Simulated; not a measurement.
**Collinear magnetic orders of AlFe**

Aim: find out whether AlFe carries moments, and which collinear order costs least.

Program: an electronic-structure code. Level of theory: PBE; plane-wave spin-polarised DFT, collinear, default PAW files, self-consistent single point. Results are calculated unless marked as measured.

## Step 1: Starting point

The structure is cubic, space group Pm-3m (No. 221). The conventional cell has a = 2.910 Å, b = 2.910 Å, c = 2.910 Å, α = 90.00°, β = 90.00°, γ = 90.00°. Al has 8 Fe at 2.52 Å nearest. Nearest to Fe lie 8 Al at 2.52 Å. Farther neighbours are not listed.

Coordinates:

```cif
data_structure
_symmetry_space_group_name_H-M 'P 1'
_symmetry_Int_Tables_number 1
_cell_length_a 2.9100
_cell_length_b 2.9100
_cell_length_c 2.9100
_cell_angle_alpha 90.000
_cell_angle_beta 90.000
_cell_angle_gamma 90.000
_cell_volume 24.64
loop_
_atom_site_label
_atom_site_type_symbol
_atom_site_fract_x
_atom_site_fract_y
_atom_site_fract_z
_atom_site_occupancy
Al1 Al 0.00000 0.00000 0.00000 1
Fe2 Fe 0.50000 0.50000 0.50000 1
```

## Step 2: Start 1: ferro +

The first start has every moment pointing the same way.

Contents of input.yaml:

```yaml
crystal:
  lattice:
    - [2.91, 0.0, 0.0]
    - [0.0, 2.91, 0.0]
    - [0.0, 0.0, 2.91]
  atoms:
    - { symbol: Al, position: [0.0, 0.0, 0.0] }
    - { symbol: Fe, position: [0.5, 0.5, 0.5], spin: 2.8 }
magnetization:
  spin_polarized: true
kpoints:
  mp_grid: { grid: [12, 12, 12] }
hamiltonian:
  xc: pbe
scf:
  occupations: { method: fermi_dirac, width: 0.1 }
  lower_state_search: "off"
checkpoint:
  write: ground.run
  compress: false
  write_wavefunctions: false
  write_every: 100000
```

Started as:

```bash
$ dft run input.yaml --threads 2 --pin off --max-ram 5120MiB --backend cpu --events-out ev --progress --plain --runs-dir out
```

Numbers of over 12 decimals in the logs are rounded to 6 here.

What it wrote:

```text
Engine: dft, aarch64-unknown-linux-gnu
Pseudopotentials: kind: paw
Pseudopotential: Al, paw, valence charge 3, recommended cutoff 420 eV (normal), Al.paw
Pseudopotential: Fe, paw, valence charge 16, recommended cutoff 420 eV (normal), Fe.paw
Functional definition: PBE
  parameter kappa = 0.804
  parameter beta = 0.066725
  exchange = pbe_x(kappa = kappa, mu = beta*pi^2/3)
  correlation = pbe_c(beta = beta)
Crystal: 2 atoms, lattice volume = 24.642 Å³
Basis set: ecut = 420 eV, 461 PW (Γ)
Bands: 15, of which v1, the nominal top of the filled ones, is band 10 counted from 1 (9 counted from 0)
Symmetry: 48 space group operations
Space group: Pm-3m (ITA 221), of the structure as read, at distance tolerance 2.9e-5 Å
Magnetic group: BNS 221.92 (UNI 1594), of the structure as read, at distance tolerance 2.9e-5 Å
k-points: 84 of 1728
Non-local potential: Al, projectors of the file, l = 0: 2, l = 1: 2, l = 2: 1
Non-local potential: Fe, projectors of the file, l = 0: 3, l = 1: 2, l = 2: 3, l = 3: 1
PAW form: soft (Blöchl's): semilocal exchange-correlation on the pseudo side does not see the compensation charge
PAW one-centre angular grid: Al, 110 points (default); XC on 64 Gauss nodes
PAW one-centre angular grid: Fe, 590 points (default); XC on 64 Gauss nodes
Initial density: superposition of atomic densities (chi_scale 0.1, normalization cell)
Starting moments: Σ|m| = 2.8 μB on 1 of 2 sites
Initial wavefunctions: pseudopotential atomic-orbital guess
Functional: x = pbe(κ = 0.804, μ = 0.219515), c = pbe(β = 0.066725)
iter 1 solved again at ethr=2.90e-3 eV; its pass at ethr=3.10e-3 eV (dr2=5.50e-1 eV) is discarded
SCF iter   1: F=—  HF=-5018.471384 eV  |F-HF|=—  |Δ(HF+E_count)|=         —  Δρ=6.61e-2 (↑5.00e-2 ↓6.61e-2)  dr2=5.49e-1  dr2_m=7.03e-1  M=1.812 μB ∫|m|=2.022 μB  β_m=0.30  ethr=2.90e-3  ⟨swp⟩=1.0  Hψ=15209  notcnv=0
preconditioner: auto → none  [metal: Δε(μ)=0.001 eV  Ē_g=9.124 eV  σ=0.100 eV  W_gap=0.00  n_scr=6 (ndim 8)  ℏωp=24.8 eV  f_vac=0.000  D(μ)=2.96/eV (n_scr^D=32)  sad-step TF]
SCF iter   2: F=—  HF=-5018.491715 eV  |F-HF|=—  |Δ(HF+E_count)|=   2.03e-2  Δρ=5.46e-2 (↑5.46e-2 ↓4.06e-2)  dr2=2.29e-1  dr2_m=4.69e-1  M=1.736 μB ∫|m|=1.971 μB  β_m=0.30  ethr=2.89e-3  ⟨swp⟩=2.0  Hψ=3353  notcnv=0
SCF iter   3: F=—  HF=-5018.473032 eV  |F-HF|=—  |Δ(HF+E_count)|=   1.87e-2  Δρ=4.13e-2 (↑4.13e-2 ↓3.77e-2)  dr2=9.14e-2  dr2_m=3.37e-1  M=1.638 μB ∫|m|=1.897 μB  β_m=0.30  ethr=1.21e-3  ⟨swp⟩=2.0  Hψ=4308  notcnv=0  defer=14
SCF iter   4: F=—  HF=-5018.459903 eV  |F-HF|=—  |Δ(HF+E_count)|=   1.31e-2  Δρ=3.35e-2 (↑3.35e-2 ↓3.29e-2)  dr2=1.45e-3  dr2_m=2.48e-1  M=1.551 μB ∫|m|=1.829 μB  β_m=0.30  ethr=4.81e-4  ⟨swp⟩=2.0  Hψ=4343  notcnv=0  defer=14
SCF iter   5: F=—  HF=-5018.489211 eV  |F-HF|=—  |Δ(HF+E_count)|=   2.93e-2  Δρ=3.19e-2 (↑3.19e-2 ↓3.18e-2)  dr2=7.01e-4  dr2_m=2.28e-1  M=1.440 μB ∫|m|=1.734 μB  β_m=0.30  ethr=7.61e-6  ⟨swp⟩=2.6  Hψ=4628  notcnv=0  defer=14
SCF iter   6: F=—  HF=-5018.513439 eV  |F-HF|=—  |Δ(HF+E_count)|=   2.42e-2  Δρ=3.11e-2 (↑3.11e-2 ↓3.07e-2)  dr2=4.84e-4  dr2_m=2.15e-1  M=1.331 μB ∫|m|=1.636 μB  β_m=0.30  ethr=3.69e-6  ⟨swp⟩=2.4  Hψ=4097  notcnv=0  defer=14
SCF iter   7: F=—  HF=-5018.534886 eV  |F-HF|=—  |Δ(HF+E_count)|=   2.14e-2  Δρ=3.01e-2 (↑3.01e-2 ↓2.99e-2)  dr2=2.80e-4  dr2_m=2.03e-1  M=1.228 μB ∫|m|=1.539 μB  β_m=0.30  ethr=2.55e-6  ⟨swp⟩=2.2  Hψ=3840  notcnv=0  defer=15
SCF iter   8: F=—  HF=-5018.554398 eV  |F-HF|=—  |Δ(HF+E_count)|=   1.95e-2  Δρ=2.89e-2 (↑2.89e-2 ↓2.87e-2)  dr2=5.28e-5  dr2_m=1.87e-1  M=1.136 μB ∫|m|=1.447 μB  β_m=0.30  ethr=1.47e-6  ⟨swp⟩=2.1  Hψ=4071  notcnv=0  defer=14
SCF iter   9: F=—  HF=-5018.572075 eV  |F-HF|=—  |Δ(HF+E_count)|=   1.77e-2  Δρ=2.71e-2 (↑2.71e-2 ↓2.71e-2)  dr2=1.55e-6  dr2_m=1.66e-1  M=1.058 μB ∫|m|=1.363 μB  β_m=0.30  ethr=2.78e-7  ⟨swp⟩=2.1  Hψ=4375  notcnv=0  defer=14
[...]
SCF iter  15: F=—  HF=-5018.629489 eV  |F-HF|=—  |Δ(HF+E_count)|=   4.61e-3  Δρ=1.31e-2 (↑1.26e-2 ↓1.31e-2)  dr2=7.72e-5  dr2_m=3.72e-2  M=0.840 μB ∫|m|=1.057 μB  β_m=0.30  ethr=8.18e-9  ⟨swp⟩=3.0  Hψ=5101  notcnv=0  defer=13
Mixer restart at iter 15: flushing history
spin-set hold released at iteration 15 (site moments contracting): the magnetisation degrees of freedom join the quasi-Newton model from the next iteration; the mixer history was flushed
SCF iter  16: F=—  HF=-5018.632913 eV  |F-HF|=—  |Δ(HF+E_count)|=   3.42e-3  Δρ=1.11e-2 (↑1.11e-2 ↓1.10e-2)  dr2=1.78e-5  dr2_m=2.76e-2  M=0.825 μB ∫|m|=1.029 μB  β_m=0.36  ethr=8.18e-9  ⟨swp⟩=3.0  Hψ=5074  notcnv=0  defer=13
SCF iter  17: F=—  HF=-5018.641474 eV  |F-HF|=—  |Δ(HF+E_count)|=   8.56e-3  Δρ=7.59e-3 (↑2.56e-3 ↓7.59e-3)  dr2=5.45e-3  dr2_m=5.75e-3  M=0.776 μB ∫|m|=0.936 μB  β_m=0.42  ethr=8.18e-9  ⟨swp⟩=3.6  Hψ=6225  notcnv=0  defer=13
SCF iter  18: F=—  HF=-5018.643062 eV  |F-HF|=—  |Δ(HF+E_count)|=   1.59e-3  Δρ=1.57e-3 (↑1.57e-3 ↓9.87e-4)  dr2=4.50e-4  dr2_m=7.59e-5  M=0.733 μB ∫|m|=0.857 μB  β_m=0.54  ethr=8.18e-9  ⟨swp⟩=3.7  Hψ=6703  notcnv=0  defer=13
SCF iter  19: F=—  HF=-5018.643101 eV  |F-HF|=—  |Δ(HF+E_count)|=   3.87e-5  Δρ=6.58e-4 (↑6.58e-4 ↓4.67e-4)  dr2=6.54e-5  dr2_m=1.91e-5  M=0.730 μB ∫|m|=0.850 μB  β_m=0.76  ethr=8.18e-9  ⟨swp⟩=2.6  Hψ=4782  notcnv=0  defer=13
SCF iter  20: F=—  HF=-5018.643129 eV  |F-HF|=—  |Δ(HF+E_count)|=   2.85e-5  Δρ=6.09e-5 (↑6.09e-5 ↓3.41e-5)  dr2=7.85e-7  dr2_m=2.74e-7  M=0.728 μB ∫|m|=0.843 μB  β_m=0.83  ethr=8.18e-9  ⟨swp⟩=2.4  Hψ=4348  notcnv=0  defer=13
iter 21 did not close the SCF: its close was put off for a magnetic moment that had not settled (scf_convergence_deferred on its scf_iter line)
SCF iter  21: F=-5018.643130 eV  HF=-5018.643130 eV  |F-HF|=2.09e-11  |Δ(HF+E_count)|=   4.79e-7  Δρ=1.73e-5 (↑8.65e-6 ↓1.73e-5)  dr2=2.44e-8  dr2_m=3.34e-8  M=0.728 μB ∫|m|=0.842 μB  β_m=0.92  ethr=5.26e-10  ⟨swp⟩=1.2  Hψ=6793  notcnv=0
SCF iter  22: F=-5018.643130 eV  HF=-5018.643130 eV  |F-HF|=2.45e-9  |Δ(HF+E_count)|=   3.84e-8  Δρ=2.43e-6 (↑2.35e-6 ↓2.43e-6)  dr2=3.27e-9  dr2_m=4.14e-10  M=0.728 μB ∫|m|=0.842 μB  ethr=1.28e-10  ⟨swp⟩=1.0  Hψ=6691  notcnv=0
SCF 1 converged in 22 iterations: F = -5018.643130 eV  dr2 = 3.27e-9
  greatest PAW one-centre occupation: 1.001 electrons in one spin orbital (limit 2), on the Fe atom at site 1 (counted from 0), in its partial waves of l = 1
SCF converged after 22 iterations
Magnetization: 0.7275 μB (9.8638 up, 9.1362 down)
Absolute magnetization: 0.8417 μB (∫|ρ↑−ρ↓|, with the PAW one-centre terms)
Spin contamination: 0.0096 ħ² per cell (⟨S²⟩ above its minimum at these occupations)
Per-site moments (μB) at R_I (Å): [(-0.030571, 1.039555), (0.767264, 1.039555)]
Free energy (F): -5018.643130 eV
Harris-Foulkes:  -5018.643130 eV  (|F-HF|=2.45e-9)
Internal energy: -5018.568149 eV  (E = F + TS)
E sigma→0 (E₀):  -5018.605640 eV
Entropy (-TS):   -0.074981 eV (-37.490 meV/atom)
Fermi energy:    13.526740 eV
--- Per-component energies (eV) ---
  E_band       = -258.018801
  E_kinetic    = 379.969774
  E_local      = -2784.334619  (includes V_loc(G=0)·N_el)
  E_nonlocal   = 226.801105
  E_hartree    = 1202.612706
  E_xc         = -159.270418
  E_vxc        = -182.940676  (∫ρ·V_xc dr)
  E_paw        = -1833.586378  (= ΣΔE_a)
  E_vpaw       = -302.736583  (= ΣTr[D̂ρ^β])
  E_aug_tail   = 0.000783  (compensation charges beyond the density's cutoff)
  E_ewald      = -2050.761102
  E_smearing   = -0.074981  (= −TS)
  E_closure    = -0.000000  (closes the sum)
  Σ components = -5018.643130   (vs F -5018.643130, Δ=0.00e0)
```

Elapsed: 2.9 s, on 2 threads of Arm Neoverse V2, shared host; peak memory 0.29 GiB.

Site moment by atom:

| atom | site moment (μB) |
| --- | --- |
| Al1 | -0.031 |
| Fe2 | 0.767 |

The run ends ferromagnetic, with moments up to 0.767 μB.

## Step 3: Run 2 (antiferro q=(1/2,1/2,1/2) +−)

Wavevectors q are in fractions of the reciprocal vectors of the first cell as typed.

Opposed moments come next; the k mesh has the same density, so that energies compare.

The cell is doubled to 4 atoms to hold this order.

input.yaml, the sections that differ from step 2:

```yaml
crystal:
  lattice:
    - [5.82, 0.0, 0.0]
    - [2.91, 2.91, 0.0]
    - [2.91, 0.0, 2.91]
  atoms:
    - { symbol: Al, position: [0.0, 0.0, 0.0] }
    - { symbol: Al, position: [0.5, 0.0, 0.0] }
    - { symbol: Fe, position: [0.75, 0.5, 0.5], spin: 2.8 }
    - { symbol: Fe, position: [0.25, 0.5, 0.5], spin: -2.8 }
kpoints:
  mp_grid: { grid: [6, 12, 12] }
# magnetization, hamiltonian, scf, checkpoint: as in step 2
```

What it wrote:

```text
[...]
Crystal: 4 atoms, lattice volume = 49.284 Å³
Basis set: ecut = 420 eV, 941 PW (Γ)
Bands: 27, of which v1, the nominal top of the filled ones, is band 19 counted from 1 (18 counted from 0)
Symmetry: 48 space group operations
[...]
k-points: 44 of 864
[...]
Starting moments: Σ|m| = 5.6 μB on 2 of 4 sites
Starting magnetic order: antiferromagnet; a translation exchanges its spin sublattices: spin-degenerate at every k-point
[...]
SCF iter   1: F=—  HF=-10036.859900 eV  |F-HF|=—  |Δ(HF+E_count)|=         —  Δρ=7.28e-2 (↑7.28e-2 ↓7.28e-2)  dr2=1.19e0  dr2_m=2.13e0  M=0.000 μB ∫|m|=3.741 μB  β_m=0.30  ethr=3.10e-3  ⟨swp⟩=5.0  Hψ=4893  notcnv=0
[...]
spin=Collinear: Kerker preconditioning applied to the charge; magnetization (m = ρ↑ − ρ↓) channel mixes plain (no charge-response kernel on spin).
SCF iter   2: F=—  HF=-10036.916007 eV  |F-HF|=—  |Δ(HF+E_count)|=   5.61e-2  Δρ=6.00e-2 (↑6.00e-2 ↓6.00e-2)  dr2=4.74e-1  dr2_m=1.45e0  M=0.000 μB ∫|m|=3.601 μB  β_m=0.30  ethr=3.10e-3  ⟨swp⟩=2.0  Hψ=1780  notcnv=0  defer=47
[...]
SCF iter  25: F=-10037.228600 eV  HF=-10037.228600 eV  |F-HF|=6.39e-9  |Δ(HF+E_count)|=   7.65e-9  Δρ=2.19e-6 (↑2.19e-6 ↓2.19e-6)  dr2=7.25e-9  dr2_m=2.81e-11  M=0.000 μB ∫|m|=0.000 μB  ethr=1.22e-10  ⟨swp⟩=1.0  Hψ=3076  notcnv=0
WARN: the starting moments were not kept: the SCF closed with an absolute magnetisation of 5.6e-5 μB, where they sum to 5.6 μB in size (2 sites). That is at most 0.1 of that sum. Measured as dr2_m measures the in/out step, that magnetisation stands 1.8e-9 eV from none, at or under the dr2_threshold of 1.0e-7 eV: it is no larger than a step whose dr2_m would equal this threshold. The system may hold no moment; this SC [...]
SCF 1 converged in 25 iterations: F = -10037.228600 eV  dr2 = 7.25e-9
[...]
SCF converged after 25 iterations
Magnetization: 0.0000 μB (19.0000 up, 19.0000 down)
Absolute magnetization: 0.0001 μB (∫|ρ↑−ρ↓|, with the PAW one-centre terms)
[...]
Per-site moments (μB) at R_I (Å): [(1.6491287174014802e-17, 1.039555), (-1.6491287174014796e-17, 1.039555), (-2.489600524629977e-5, 1.039555), (2.489600524629977e-5, 1.039555)]
Free energy (F): -10037.228600 eV
[...]
Internal energy: -10037.043362 eV  (E = F + TS)
E sigma→0 (E₀):  -10037.135981 eV
Entropy (-TS):   -0.185238 eV (-46.309 meV/atom)
Fermi energy:    13.380475 eV
[...]
```

Wall time 3.5 s (2 threads); peak memory 0.36 GiB.

The site moment vanishes on all atoms.

The run ends non-magnetic by the rule used here (no moment over 0.15 μB; the largest is 0.000), 14.4 meV an atom above the first run in free energy.

## Step 4: Order 3, typed as antiferro q=(0,1/2,1/2) +−

The density is converged from the given moments; the state reached depends on that start.

The cell is doubled to 4 atoms to hold this order.

This run holds the same structure in another cell (a 5.820 → 2.910 Å, b 4.115 → 5.820 Å, α 60.0 → 45.0°, β 45.0 → 90.0°, γ 45.0 → 90.0°).

input.yaml, the sections that differ from step 3:

```yaml
crystal:
  lattice:
    - [2.91, 0.0, 0.0]
    - [0.0, 5.82, 0.0]
    - [0.0, 2.91, 2.91]
  atoms:
    - { symbol: Al, position: [0.0, 0.0, 0.0] }
    - { symbol: Al, position: [0.0, 0.5, 0.0] }
    - { symbol: Fe, position: [0.5, 0.0, 0.5], spin: 2.8 }
    - { symbol: Fe, position: [0.5, 0.5, 0.5], spin: -2.8 }
kpoints:
  mp_grid: { grid: [12, 6, 12] }
# magnetization, hamiltonian, scf, checkpoint: as in step 3
```

What it wrote:

```text
[...]
Crystal: 4 atoms, lattice volume = 49.284 Å³
Basis set: ecut = 420 eV, 961 PW (Γ)
Bands: 27, of which v1, the nominal top of the filled ones, is band 19 counted from 1 (18 counted from 0)
Symmetry: 16 space group operations
[...]
k-points: 112 of 864
[...]
Starting moments: Σ|m| = 5.6 μB on 2 of 4 sites
[...]
Absolute magnetization: 1.9355 μB (∫|ρ↑−ρ↓|, with the PAW one-centre terms)
[...]
Per-site moments (μB) at R_I (Å): [(-4.55577762559134e-17, 1.039555), (4.55577762559134e-17, 1.039555), (0.886346, 1.039555), (-0.886346, 1.039555)]
Free energy (F): -10037.254749 eV
[...]
Internal energy: -10037.085491 eV  (E = F + TS)
E sigma→0 (E₀):  -10037.170120 eV
Entropy (-TS):   -0.169257 eV (-42.314 meV/atom)
Fermi energy:    13.517290 eV
[...]
[key lines of the parts left out:]
SCF converged after 22 iterations
Magnetization: 0.0000 μB (19.0000 up, 19.0000 down)
```

Run time: 6.7 s. Hardware: 2 threads; peak memory 0.44 GiB; 13 s of CPU time.

Site moment by atom:

| atom | site moment (μB) |
| --- | --- |
| Al1 | 0.000 |
| Al2 | 0.000 |
| Fe3 | 0.886 |
| Fe4 | -0.886 |

The run ends antiferromagnetic, with moments up to 0.886 μB, 7.88 meV an atom above the first run in free energy.

## Step 5: Run 4 (antiferro q=(0,0,1/2) +−)

A self-consistent run from these starting moments shows which magnetic state they lead to.

The cell is doubled to 4 atoms to hold this order.

This run holds the same structure in another cell (b 5.820 → 2.910 Å, c 4.115 → 5.820 Å, α 45.0 → 90.0°).

input.yaml, the sections that differ from step 4:

```yaml
crystal:
  lattice:
    - [2.91, 0.0, 0.0]
    - [0.0, 2.91, 0.0]
    - [0.0, 0.0, 5.82]
  atoms:
    - { symbol: Al, position: [0.0, 0.0, 0.0] }
    - { symbol: Al, position: [0.0, 0.0, 0.5] }
    - { symbol: Fe, position: [0.5, 0.5, 0.25], spin: 2.8 }
    - { symbol: Fe, position: [0.5, 0.5, 0.75], spin: -2.8 }
kpoints:
  mp_grid: { grid: [12, 12, 6] }
# magnetization, hamiltonian, scf, checkpoint: as in step 4
```

What it wrote:

```text
[...]
Crystal: 4 atoms, lattice volume = 49.284 Å³
Basis set: ecut = 420 eV, 943 PW (Γ)
Bands: 27, of which v1, the nominal top of the filled ones, is band 19 counted from 1 (18 counted from 0)
Symmetry: 16 space group operations
[...]
k-points: 112 of 864
[...]
Starting moments: Σ|m| = 5.6 μB on 2 of 4 sites
[...]
Absolute magnetization: 1.6123 μB (∫|ρ↑−ρ↓|, with the PAW one-centre terms)
[...]
Per-site moments (μB) at R_I (Å): [(-5.6872529669048295e-18, 1.039555), (1.3220396409858746e-18, 1.039555), (0.737419, 1.039555), (-0.737419, 1.039555)]
Free energy (F): -10037.258165 eV
[...]
Internal energy: -10037.092358 eV  (E = F + TS)
E sigma→0 (E₀):  -10037.175261 eV
Entropy (-TS):   -0.165808 eV (-41.452 meV/atom)
Fermi energy:    13.501018 eV
[...]
[key lines of the parts left out:]
SCF converged after 23 iterations
Magnetization: 0.0000 μB (19.0000 up, 19.0000 down)
```

It took 6.5 s on 2 threads; peak memory 0.43 GiB.

The run ends antiferromagnetic, with moments up to 0.737 μB, 7.02 meV an atom above the first run in free energy.

## Step 6: Energies of the orders

Lowest of the starts tried; no proof of the ground state; «order kept» is no where a typed moment turned over or fell under 0.15 μB. Ranking, by row:

| typed order | final state | order kept | energy over the lowest (meV an atom) | energy (meV a magnetic atom) | largest moment (μB) | net moment (μB a cell) | atoms |
| --- | --- | --- | --- | --- | --- | --- | --- |
| ferro + | ferromagnetic | yes | 0 | 0 | 0.767 | 0.728 | 2 |
| antiferro q=(0,0,1/2) +- | antiferromagnetic | yes | 7.024 | 14.05 | 0.737 | 0 | 4 |
| antiferro q=(0,1/2,1/2) +- | antiferromagnetic | yes | 7.878 | 15.76 | 0.886 | 0 | 4 |
| antiferro q=(1/2,1/2,1/2) +- | non-magnetic | no | 14.41 | 28.83 | 0 | 0 | 4 |

## Step 7: Against a Heisenberg model

Couplings from a run on the lowest state (constrained moments), the nearest shells, then any above a tenth of the largest J:

| pair | distance (Å) | mean J (meV) | range within the shell (meV) |
| --- | --- | --- | --- |
| Fe–Fe | 2.91 | 2.11 | 0 |
| Fe–Fe | 4.12 | -0.171 | 0 |
| Fe–Fe | 5.04 | 0.518 | 0 |
| Fe–Fe | 5.82 | -0.548 | 0 |
| Fe–Fe | 6.51 | -0.0260 | 0 |
| Fe–Fe | 7.13 | 0.0477 | 0 |
| Fe–Fe | 8.23 | 0.0958 | 0 |
| Fe–Fe | 8.73 | -0.0799 | 0.12 |

With E = −Σ J e·e over ordered pairs, summed pair by pair out to 11.64 Å, the orders cost (meV a magnetic atom):

| typed order | self-consistent | from the couplings |
| --- | --- | --- |
| ferro + | 0.0 | 0.0 |
| antiferro q=(0,0,1/2) +- | 14.0 | 15.7 |
| antiferro q=(0,1/2,1/2) +- | 15.8 | 13.0 |

## Step 8: Outcome

| Item | Value |
| --- | --- |
| lowest state found | ferromagnetic (typed ferro +) |
| largest site moment in that state | 0.767 μB |
| net moment a cell in that state | 0.73 μB |
| next state | antiferromagnetic, 14.0 meV a magnetic atom higher |

**Reading.** Of the runs that finished, the ferromagnetic state from the start «ferro +» lies lowest, with moments up to 0.767 μB, 14 meV a magnetic atom below the next, an antiferromagnetic state. 1 of 4 starts lost or turned typed moments, so their energies belong to the state reached, not the one typed. The couplings rank the orders otherwise than the self-consistent runs; why was not tested. These are free energies at a smearing of 0.1 eV; extrapolated to zero width the step to the next state is 18.0 meV a magnetic atom.

Caveats: Only free energies at a smearing of 0.1 eV are compared; with states at the Fermi level the differences shift at zero width. Only 4 distinct end states were reached, which is no proof of the ground state: further patterns and wavevectors are not in the ranking. The cell is a database entry; whether it is the phase that this substance takes at low temperature was not checked, so the results belong to this structure alone. The program's own search for lower states was off in the run that this rests on.

[Logs and program files are shortened in this print: banners, set-up blocks, solver, clock and traceback lines can be left out without a mark of their own.]

[Logs are printed without paths, hosts, clocks, repeated set-up lines and the standing remarks that a program may print on its own settings, such as how far it seeks lower states.]

[Hosts, paths, dates, database ids (printed as entryN), source tags and the programs' standing remarks are cut or masked in the printed files.]

[Where a cell is said to come from a database of computed structures, the database is the Materials Project.]
